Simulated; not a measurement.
## The valence band of ZnCu as photoemission sees it

What would valence photoemission of ZnCu look like, and what sets its shape?

Program: an electronic-structure code. Level of theory: DFT, LDA, plane-wave PAW, default files, scalar-relativistic, in the first sound run; inputs show where later runs differ. Results are calculated unless marked as measured.

**1. The structure**

Symmetry: Pm-3m, No. 221, cubic system. The conventional cell has a = 2.945 Å, b = 2.945 Å, c = 2.945 Å, α = 90.00°, β = 90.00°, γ = 90.00°. Zn has 8 Cu at 2.55 Å nearest. Nearest to Cu lie 8 Zn at 2.55 Å. Farther neighbours are not listed.

**2. The base run**

The base run gives the projected DOS, from which the spectra are built. The DOS is taken on a denser mesh than the density.

The input, input.yaml:

```yaml
crystal:
  lattice:
    - [2.945, 0.0, 0.0]
    - [0.0, 2.945, 0.0]
    - [0.0, 0.0, 2.945]
  atoms:
    - { symbol: Zn, position: [0.5, 0.5, 0.5] }
    - { symbol: Cu, position: [0.0, 0.0, 0.0] }
kpoints:
  mp_grid: { grid: [14, 14, 14] }
  band_path:
    path:
      - [[0.0, 0.0, 0.0], [0.0, 0.5, 0.0], [0.5, 0.5, 0.0], [0.0, 0.0, 0.0], [0.5, 0.5, 0.5], [0.0, 0.5, 0.0]]
      - [[0.5, 0.5, 0.5], [0.5, 0.5, 0.0]]
    npoints: 15
scf:
  occupations: { method: fermi_dirac, width: 0.05 }
  n_extra_bands: 8
hamiltonian:
  xc: lda
  pseudopotentials: { kind: paw }
output:
  forces: true
  stress: true
  dos:
    projected: true
    de: 0.05
    e_range: [-30, 12]
    nscf_kmesh: { grid: [22, 22, 22] }
  fatbands: true
  write_density: true
  write_potential: true
  elf: true
  volumetric_format: npy
```

Run with:

```
dft run input.yaml --threads 2 --pin off --max-ram 4096MiB --backend cpu --events-out ev --progress --plain --runs-dir out
```

Numbers of over 12 decimals in the logs are rounded to 6 here.

The program printed:

```text
scf.n_extra_bands = 8 over 16 filled bands (N_el = 31.0): the run solves 24 bands
Engine: dft, aarch64-unknown-linux-gnu
Pseudopotentials: kind: paw
Pseudopotential: Zn, paw, valence charge 12, recommended cutoff 420 eV (normal), Zn.paw
Pseudopotential: Cu, paw, valence charge 19, recommended cutoff 420 eV (normal), Cu.paw
Functional definition: SPW92
  exchange = slater_x
  correlation = pw_c
Crystal: 2 atoms, lattice volume = 25.542 Å³
Basis set: ecut = 420 eV, 485 PW (Γ)
Bands: 24, of which v1, the nominal top of the filled ones, is band 16 counted from 1 (15 counted from 0)
Symmetry: 48 space group operations
Space group: Pm-3m (ITA 221), of the structure as read, at distance tolerance 2.9e-5 Å
k-points: 120 of 2744
Non-local potential: Zn, projectors of the file, l = 0: 2, l = 1: 2, l = 2: 3, l = 3: 1
Non-local potential: Cu, projectors of the file, l = 0: 3, l = 1: 2, l = 2: 3, l = 3: 1
PAW form: soft (Blöchl's): semilocal exchange-correlation on the pseudo side does not see the compensation charge
PAW frozen core: Zn, regenerated for the run's functional, and the local potential with it (the file was generated under x = pbe(κ = 0.804, μ = 0.219515), c = pbe(β = 0.066725))
PAW frozen core: Cu, regenerated for the run's functional, and the local potential with it (the file was generated under x = pbe(κ = 0.804, μ = 0.219515), c = pbe(β = 0.066725))
PAW one-centre angular grid: Zn, 590 points (default); XC on 64 Gauss nodes
PAW one-centre angular grid: Cu, 590 points (default); XC on 64 Gauss nodes
Initial density: superposition of atomic densities (neutral atoms: chi_scale 0, normalization atom), corrected by the library's trained network
Initial wavefunctions: pseudopotential atomic-orbital guess
Functional: x = slater, c = lda
SCF iter   1: F=—  HF=-9802.138037 eV  |F-HF|=—  |Δ(HF+E_count)|=         —  Δρ=1.56e-2  dr2=2.78e-2  ethr=1.77e-3  ⟨swp⟩=5.6  Hψ=12082  notcnv=0  defer=11
preconditioner: auto → none  [metal: Δε(μ)=0.111 eV  Ē_g=17.604 eV  σ=0.050 eV  W_gap=0.45  n_scr=6 (ndim 8)  ℏωp=35.2 eV  f_vac=0.000  D(μ)=0.33/eV (n_scr^D=0)  sad-step TF]
SCF iter   2: F=—  HF=-9802.131968 eV  |F-HF|=—  |Δ(HF+E_count)|=   6.07e-3  Δρ=3.13e-3  dr2=9.69e-4  ethr=8.97e-5  ⟨swp⟩=2.0  Hψ=5217  notcnv=0  defer=304
SCF iter   3: F=—  HF=-9802.131838 eV  |F-HF|=—  |Δ(HF+E_count)|=   1.29e-4  Δρ=1.49e-3  dr2=1.95e-4  ethr=3.13e-6  ⟨swp⟩=1.2  Hψ=2603  notcnv=0  defer=304
SCF iter   4: F=—  HF=-9802.131815 eV  |F-HF|=—  |Δ(HF+E_count)|=   2.38e-5  Δρ=2.62e-4  dr2=1.00e-5  ethr=6.28e-7  ⟨swp⟩=2.4  Hψ=3642  notcnv=0  defer=304
SCF iter   5: F=—  HF=-9802.131808 eV  |F-HF|=—  |Δ(HF+E_count)|=   6.96e-6  Δρ=7.22e-5  dr2=9.45e-7  ethr=3.24e-8  ⟨swp⟩=2.0  Hψ=3771  notcnv=0  defer=304
SCF iter   6: F=-9802.131807 eV  HF=-9802.131807 eV  |F-HF|=5.03e-9  |Δ(HF+E_count)|=   1.26e-7  Δρ=8.33e-6  dr2=8.89e-9  ethr=3.23e-10  ⟨swp⟩=10.8  Hψ=18574  notcnv=0
SCF 1 converged in 6 iterations: F = -9802.131807 eV  dr2 = 8.89e-9
  greatest PAW one-centre occupation: 1.000 electrons in one spin orbital (limit 2), on the Cu atom at site 1 (counted from 0), in its partial waves of l = 0
NSCF: frozen V_eff on 92 k-points
NSCF: frozen V_eff on 364 k-points
SCF converged after 6 iterations
Free energy (F): -9802.131807 eV
Harris-Foulkes:  -9802.131807 eV  (|F-HF|=5.03e-9)
Internal energy: -9802.128913 eV  (E = F + TS)
E sigma→0 (E₀):  -9802.130360 eV
Entropy (-TS):   -0.002895 eV (-1.447 meV/atom)
Fermi energy:    14.102187 eV
--- Per-component energies (eV) ---
  E_band       = -327.975261
  E_kinetic    = 432.623874
  E_local      = -5798.645427  (includes V_loc(G=0)·N_el)
  E_nonlocal   = 1008.475398
  E_hartree    = 2523.417429
  E_xc         = -225.553284
  E_vxc        = -170.231536  (∫ρ·V_xc dr)
  E_paw        = -3347.505902  (= ΣΔE_a)
  E_vpaw       = -847.028927  (= ΣTr[D̂ρ^β])
  E_aug_tail   = -0.000093  (compensation charges beyond the density's cutoff)
  E_ewald      = -4396.947710
  E_core_change = 2.006801  (= ΣΔE_core)
  E_smearing   = -0.002895  (= −TS)
  E_closure    = 0.000000  (closes the sum)
  Σ components = -9802.131807   (vs F -9802.131807, Δ=0.00e0)
--- Forces (eV/Å), atoms counted from 1 ---
  atom   1  Zn     0.00000000    -0.00000000    -0.00000000
  atom   2  Cu    -0.00000000     0.00000000     0.00000000
  max |Σ_I F_I| component: 3.27e-29 eV/Å
--- Stress (GPa, compression-positive) ---
       -9.930202       0.000000       0.000000
        0.000000      -9.930202       0.000000
        0.000000       0.000000      -9.930202
  P = ⅓ Tr σ = -9.9302 GPa (-99.302 kbar)
--- Band table (eV; the first three rows and the last of 120) ---
  k-point 0: bands = [... 12 lower, 11.3464, 11.3464, 11.3464, 20.2095, 20.2095, 20.2095, 25.4511, 25.4511, ... 4 higher]
  k-point 1: bands = [... 12 lower, 11.3145, 11.3145, 11.3426, 19.3437, 20.3509, 20.3509, 25.4993, 25.8036, ... 4 higher]
  k-point 2: bands = [... 12 lower, 11.2278, 11.2278, 11.3319, 17.6427, 20.7650, 20.7650, 25.6437, 25.9938, ... 4 higher]
  k-point 119: bands = [... 12 lower, 11.6150, 11.6150, 17.7500, 18.4295, 18.4295, 18.4295, 18.6290, 18.6290, ... 4 higher]
```

Elapsed: 7.7 s, on 2 threads of Arm Neoverse V1, shared host; peak memory 0.38 GiB; 14 s of CPU time.

Numbers from this step:

```
free energy                                    : -9802.1318 eV
energy at zero smearing                        : -9802.1304 eV
smearing term TS                               : 0.002895 eV
Fermi energy                                   : 14.10 eV
symmetry operations                            : 48
pressure                                       : -9.930 GPa
zero of energy                                 : Fermi level
share of occupied states in no projected shell : 0.0303 of the occupied states in the window
DOS at the Fermi level                         : 0.5039 states/eV/cell
```

Electronic bands along the path, in eV, zero at the Fermi level; # counts the bands kept:

```csv
point,#8,#9,#10,#11,#12,#13,#14,#15
Γ,-3.58,-2.73,-2.73,-2.73,6.13,6.13,6.13,11.37
0.53 of the way,-3.58,-3.06,-3.06,-2.77,0.55,7.97,7.97,12.06
X,-3.70,-3.29,-3.29,-2.81,-2.00,11.62,11.62,12.22
0.53 of the way,-3.38,-3.06,-2.85,-2.79,-1.94,5.08,5.62,12.54
M,-2.88,-2.88,-2.48,-1.88,-1.88,1.73,2.04,13.76
0.53 of the way,-3.42,-3.24,-3.05,-2.81,1.87,3.02,8.79,11.87
Γ,-3.58,-2.73,-2.73,-2.73,6.13,6.13,6.13,11.37
0.47 of the way,-3.46,-3.07,-3.07,-3.04,3.17,3.17,4.08,12.65
R,-4.31,-2.46,-2.46,3.67,4.35,4.35,4.35,4.55
0.47 of the way,-3.71,-3.06,-2.79,-1.27,-1.21,5.95,6.22,6.61
X,-3.70,-3.29,-3.29,-2.81,-2.00,11.62,11.62,12.22
jump to R,-4.31,-2.46,-2.46,3.67,4.35,4.35,4.35,4.55
0.53 of the way,-3.83,-2.99,-2.48,0.18,0.18,2.05,2.49,9.21
M,-2.88,-2.88,-2.48,-1.88,-1.88,1.73,2.04,13.76
```

Of the projections kept (Zn s, Zn d, Cu s, Cu d, not projected), the largest for each band there; the rest of the weight can lie on other orbitals:

```csv
point,#8,#9,#10,#11,#12,#13,#14,#15
Γ,Cu d 0.94,Cu d 0.98,Cu d 0.98,Cu d 0.98,not projected 1.00,not projected 1.00,not projected 1.00,not projected 1.00
X,Cu d 1.00,Cu d 1.00,Cu d 1.00,Cu d 1.00,Cu d 0.74,not projected 1.00,not projected 1.00,not projected 1.00
M,Cu d 0.95,Cu d 0.95,Cu d 1.00,not projected 1.00,not projected 1.00,Zn s 0.78,Cu s 0.89,not projected 1.00
Γ,Cu d 0.94,Cu d 0.98,Cu d 0.98,Cu d 0.98,not projected 1.00,not projected 1.00,not projected 1.00,not projected 1.00
R,Cu d 0.97,Cu d 1.00,Cu d 1.00,Zn s 0.99,not projected 0.99,not projected 0.99,not projected 0.99,not projected 0.97
X,Cu d 1.00,Cu d 1.00,Cu d 1.00,Cu d 1.00,Cu d 0.74,not projected 1.00,not projected 1.00,not projected 1.00
```

The DOS has structure finer than the step of the table below, so its rows give means over 1 eV, whole bins alone (the curve runs from -11.8 to 12.0 eV). Peaks (eV: height): total -7.4: 14.8, -3.5: 8.17, -3.2: 8.58, -2.8: 13.8; Zn 3d -7.4: 14.2; Cu 3d -3.5: 7.69, -3.2: 8.21, -2.8: 13.3; Cu 4s -7.8: 0.485, -3.8: 0.260, -1.8: 0.245, 2.8: 0.181; Zn 4s -7.9: 0.332, -5.0: 0.392, -1.0: 0.104, 2.5: 0.194.

* holds the states left over by the projection beside any projected weight of its own, shared among the starred shells. DOS against E, zero at the Fermi level; means over each step; values in states/eV/cell:

```csv
E (eV),total,Zn 3d,Cu 3d,Cu 4s,Zn 4s,Cu 4p*,Zn 4p*
-11,0,0,0,0,0,0,0
-10,0.0889,3.7e-4,1.1e-4,0.0485,0.0394,2.4e-4,1.6e-4
-9,0.237,0.0152,0.00219,0.114,0.104,8.2e-4,3.9e-4
-8,4.60,4.04,0.123,0.218,0.209,0.00781,0.00645
-7,5.79,5.46,0.119,0.0831,0.106,0.00760,0.00679
-6,0.500,0.107,0.0804,0.145,0.156,0.00561,0.00494
-5,0.906,0.0967,0.427,0.0852,0.269,0.0145,0.0138
-4,2.84,0.0994,2.43,0.156,0.0639,0.0455,0.0452
-3,6.29,0.117,5.96,0.0555,0.0717,0.0434,0.0431
-2,0.797,0.0147,0.448,0.141,0.0836,0.0549,0.0548
-1,0.682,0.0119,0.191,0.155,0.102,0.111,0.111
0,0.506,0.00711,0.0737,0.0948,0.0862,0.122,0.122
1,0.369,0.00367,0.0300,0.0557,0.0577,0.111,0.111
2,0.447,0.00462,0.0330,0.0888,0.125,0.0977,0.0977
3,0.699,0.00687,0.0328,0.166,0.174,0.160,0.160
4,0.690,0.00439,0.0169,0.112,0.115,0.221,0.221
5,0.684,0.00275,0.0103,0.0740,0.0773,0.260,0.260
6,0.745,0.00190,0.00673,0.0566,0.0451,0.318,0.318
7,0.760,0.00142,0.00435,0.0385,0.0235,0.346,0.346
8,0.732,0.00103,0.00285,0.0226,0.0125,0.347,0.347
9,0.698,7.2e-4,0.00187,0.0133,0.00664,0.338,0.338
10,0.667,5.0e-4,0.00122,0.00809,0.00363,0.327,0.327
11,0.653,3.6e-4,8.2e-4,0.00518,0.00194,0.322,0.322
```

Sums over each group's atoms; a table of it gives point samples, which can step over narrow peaks. The DOS of the group by E, zero at the Fermi level; values in states/eV:

```csv
E (eV),Zn1: Zn 3d,Cu2: Cu 3d,Cu2: Cu 4s,Zn1: Zn 4s
-11,0,0,0,0
-10,1.5e-4,5.3e-5,0.0541,0.0431
-9,0.0101,0.00183,0.113,0.103
-8,2.35,0.0879,0.363,0.277
-7,3.77,0.0516,0.0895,0.104
-6,0.102,0.0772,0.156,0.156
-5,0.123,0.450,0.0699,0.370
-4,0.0769,1.82,0.207,0.0636
-3,0.123,6.73,0.0647,0.0836
-2,0.0127,0.401,0.141,0.0713
-1,0.0120,0.180,0.152,0.103
0,0.00704,0.0713,0.0939,0.0864
1,0.00360,0.0290,0.0549,0.0572
2,0.00409,0.0378,0.0709,0.141
3,0.00698,0.0329,0.172,0.179
4,0.00435,0.0166,0.114,0.116
5,0.00270,0.0102,0.0717,0.0761
6,0.00186,0.00660,0.0574,0.0447
7,0.00143,0.00434,0.0385,0.0232
8,0.00102,0.00283,0.0223,0.0123
9,7.3e-4,0.00188,0.0131,0.00655
10,5.1e-4,0.00124,0.00809,0.00365
11,3.6e-4,8.2e-4,0.00509,0.00188
```

This run's widths, added to any smearing of the DOS itself: Gaussian 0.15 eV, Lorentzian 0.05 eV plus 0.03 an eV of depth. Table of intensity by binding energy, zero at the Fermi level; values in % of the maximum within 13 eV:

```csv
binding energy (eV),21.2 eV,60 eV,600 eV,1486.7 eV,8047.8 eV
-1.0,0.224,0.211,0.173,0.176,0.304
-0.5,0.297,0.274,0.222,0.229,0.461
0.0,1.09,0.839,0.719,0.948,5.46
0.5,2.36,1.81,1.52,2.00,11.7
1.0,3.50,2.77,2.24,2.75,13.6
1.5,5.79,4.67,3.63,4.12,15.8
2.0,7.54,6.18,4.66,4.92,13.0
2.5,26.4,21.6,15.8,15.5,20.6
3.0,91.6,74.7,54.3,52.4,51.8
3.5,72.5,59.3,43.4,41.8,41.2
4.0,27.0,22.3,16.6,16.4,24.5
4.5,9.59,8.28,6.42,6.68,16.1
5.0,7.81,7.23,5.96,6.66,24.4
5.5,4.09,4.29,3.84,4.43,18.0
6.0,3.66,4.54,4.34,4.90,17.3
6.5,5.69,8.19,8.13,8.59,18.7
7.0,28.3,43.8,43.9,44.1,49.1
7.5,62.4,96.1,96.1,96.2,98.0
8.0,21.2,32.4,32.5,33.3,50.0
8.5,3.89,5.82,5.90,6.44,17.9
9.0,1.59,2.33,2.39,2.80,11.5
9.5,0.880,1.27,1.31,1.61,7.95
10.0,0.564,0.802,0.826,1.00,4.82
10.5,0.389,0.550,0.547,0.597,1.67
11.0,0.290,0.407,0.399,0.417,0.829
11.5,-,0.315,0.307,0.318,0.566
```

Maxima picked by a test of local sharpness, so broad peaks and shoulders can be missing; peaks within 0.45 eV of a curve's cut are left out. Valence peaks, by row:

```csv
photon energy (eV),binding energy (eV),height (% of the maximum within 13 eV),main shell,its share (%)
21.2,7.4,64.76,Zn 3d,94.84
21.2,4.7,10.13,Cu 3d,89.66
21.2,3.55,73.93,Cu 3d,98.06
21.2,3.1,90.14,Cu 3d,98.84
21.2,2.85,100,Cu 3d,98.69
21.2,1.85,8.499,Cu 3d,95.09
60,7.4,100,Zn 3d,97.31
60,4.75,8.919,Cu 3d,81.19
60,3.55,60.59,Cu 3d,96.62
60,3.1,73.42,Cu 3d,97.99
60,2.85,81.63,Cu 3d,97.62
60,1.85,6.915,Cu 3d,94.37
600,7.4,100,Zn 3d,97.95
600,4.75,7.069,Cu 3d,73.79
600,3.55,44.31,Cu 3d,95.17
600,3.1,53.39,Cu 3d,97.07
600,2.85,59.44,Cu 3d,96.56
600,1.85,5.237,Cu 3d,89.76
1487,7.4,100,Zn 3d,97.61
1487,4.75,7.558,Cu 3d,66
1487,3.55,42.77,Cu 3d,94.29
1487,3.1,51.44,Cu 3d,96.36
1487,2.85,57.3,Cu 3d,95.8
1487,1.85,5.617,Cu 3d,80.03
8048,7.45,100,Zn 3d,88.3
8048,5,24.53,Zn 4s,67.89
8048,3.55,42.65,Cu 3d,81.19
8048,2.85,56.78,Cu 3d,83.04
8048,1.75,17.04,Cu 4s,46.4
```

Shapes are the site's partial DOS without matrix elements, which overweights lines from ligand s bands. The intensity by emission energy less the core level's binding energy, zero at the Fermi level; read off at these points; values in % of the unpolarised maximum:

```csv
emission energy less the core level's binding energy (eV),Zn L-alpha,Cu L-alpha
-11.750,1.46,0.358
-11.500,1.65,0.384
-11.250,1.88,0.412
-11.000,2.15,0.445
-10.750,2.50,0.482
-10.500,2.93,0.524
-10.250,3.49,0.575
-10.000,4.23,0.635
-9.750,5.24,0.709
-9.500,6.66,0.802
-9.250,8.75,0.924
-9.000,12.0,1.09
-8.750,17.3,1.33
-8.500,26.3,1.71
-8.250,41.4,2.31
-8.000,63.0,3.13
-7.750,86.0,3.96
-7.500,99.1,4.41
-7.425,99.8,4.44
-7.250,93.6,4.31
-7.000,73.0,3.94
-6.750,49.4,3.74
-6.500,31.8,3.91
-6.250,21.0,4.44
-6.000,14.8,5.31
-5.750,11.0,6.59
-5.500,8.71,8.44
-5.250,7.19,11.1
-5.000,6.11,14.5
-4.750,5.25,18.7
-4.500,4.57,24.6
-4.250,4.14,34.6
-4.000,3.96,50.0
-3.750,3.89,69.1
-3.500,3.76,86.6
-3.250,3.52,97.9
-3.125,3.38,99.9
-3.000,3.22,98.1
-2.750,2.79,82.8
-2.500,2.26,58.0
-2.250,1.80,36.7
-2.000,1.50,24.3
-1.750,1.30,17.8
-1.500,1.16,13.7
-1.250,1.05,10.7
-1.000,0.951,8.47
-0.750,0.864,6.77
-0.500,0.782,5.44
-0.250,0.702,4.33
0.000,0.623,3.35
0.250,0.553,2.57
0.500,0.499,2.04
0.750,0.457,1.69
1.000,0.423,1.44
1.250,0.395,1.25
```

Sums over each group's atoms; left-over states aren't shared out by site. Site centres, by row:

```csv
group,element,shell,occupied states,centre of occupied part (eV),centre up to the window's top (eV)
Zn1,Zn,4s,1.252,-5.399,-2.267
Zn1,Zn,3d,9.966,-7.311,-7.277
Cu2,Cu,4s,1.254,-5.054,-1.901
Cu2,Cu,3d,9.824,-3.333,-3.231
```

Shapes are the site's partial DOS without matrix elements, which overweights lines from ligand s bands. Emission peaks, by row:

```csv
line,energy (eV),height (%)
Zn L-alpha,-7.45,100
Cu L-alpha,-3.1,100
```

ELF in the ac plane at fractional y = 0.000, with atoms of Cu within 0.2 Å of it. It is the smooth field of the valence electrons, not physical close to the nuclei.

Ten even steps from '0' (0.16) to '9' (0.93):
```
973100011000137
431000011000013
110000111100001
000001111110000
000011111111000
000111111111100
111111111111111
111111111111111
000111111111100
000011111111000
000001111110000
110000111100001
431000011000013
973100011000137
994100011000149
```
Columns run along a (2.9 Å), rows up along c (2.9 Å). Atoms in or near the plane, at fractional coordinates: Cu at (0.00, 0.00).

Valence density in the ac plane at fractional y = 0.000, with atoms of Cu within 0.2 Å of it. It is the smooth field of the valence electrons, not physical close to the nuclei.

Ten steps, logarithmic in the rise over the least value, from '0' (0 e/Å³) to '9' (70 e/Å³):
```
986310000001368
664210000001246
432100000000123
111000000000011
000000000000000
000000000000000
000000000000000
000000000000000
000000000000000
000000000000000
111000000000011
432100000000123
664210000001246
986310000001368
996410000001469
```
Columns run along a (2.9 Å), rows up along c (2.9 Å). Atoms in or near the plane, at fractional coordinates: Cu at (0.00, 0.00).

Electrostatic potential energy in the ac plane at fractional y = 0.000, with atoms of Cu within 0.2 Å of it. With pseudopotentials it is smooth inside the atoms' cores, unlike the true potential.

Ten even steps from '0' (-42 eV) to '9' (16 eV):
```
000268999986200
001479999997410
224689999998642
567899999999876
889999999999998
999999999999999
999999999999999
999999999999999
999999999999999
889999999999998
567899999999876
224689999998642
001479999997410
000268999986200
000258999985200
```
Columns run along a (2.9 Å; values clipped at the 3rd and 97th percentile), rows up along c (2.9 Å). Atoms in or near the plane, at fractional coordinates: Cu at (0.00, 0.00).

Recipe: projected DOS times atomic cross section and asymmetry factor (unpolarised light, 45° from the beam), occupied states only, Fermi edge at 300 K, a Lorentzian width of 0.05 eV growing by 0.03 eV per eV of binding energy, and a resolution of 0.15 eV. Curves are cut 10 eV under the photon energy, above any shell that the free atom's threshold puts out of reach, or at the lower edge of the window: 11.2 eV at 21.2 eV, 11.8 eV at 60 eV, 11.8 eV at 600 eV, 11.8 eV at 1486.7 eV and 11.8 eV at 8047.8 eV. A star in tables and legends marks shells that hold the states left over by the projection (3.0 % of the filled ones), a stand-in for orbitals that the files don't project on. Matrix elements of the solid and inelastic losses aren't modelled, nor non-dipole terms, which matter above 3 keV.

How the area divides among the shells (%):

```csv
shell,21.2 eV,60 eV,600 eV,1486.7 eV,8047.8 eV
Zn 4s,0.1,0.2,0.6,2.2,24.6
Zn 3d,32.6,48.8,56.6,55.9,34.3
Cu 4s,0.2,0.1,0.4,1.6,17.0
Cu 3d,66.7,50.9,42.3,40.1,23.2
```

Cross sections used, in Mb an electron:

```csv
shell,21.2 eV,60 eV,600 eV,1486.7 eV,8047.8 eV
Zn 4s,0.018,0.040,0.0020,4.0e-4,1.1e-5
Zn 3d,0.39,0.93,0.021,0.0011,1.5e-6
Cu 4s,0.027,0.028,0.0014,2.8e-4,7.6e-6
Cu 3d,0.80,1.0,0.016,8.0e-4,1.0e-6
```

At this lattice the functional leaves a pressure of -9.9 GPa, which narrows the bands against the functional's own equilibrium. At the Fermi level the DOS is 0.50 states/eV a cell.

[end of part 1 of 3]

[Logs are printed without paths, hosts, clocks, repeated set-up lines and the standing remarks that a program may print on its own settings, such as how far it seeks lower states.]

[Hosts, paths, dates, database ids (printed as entryN), source tags and the programs' standing remarks are cut or masked in the printed files.]

[Maps of the electrostatic potential energy from the program leave out the sawtooth potential of an applied field or a dipole correction, so their vacuum need not be flat; work functions include it.]

[Peak lists hold at most the 14 tallest peaks of each spectrum; further lines can be left out.]
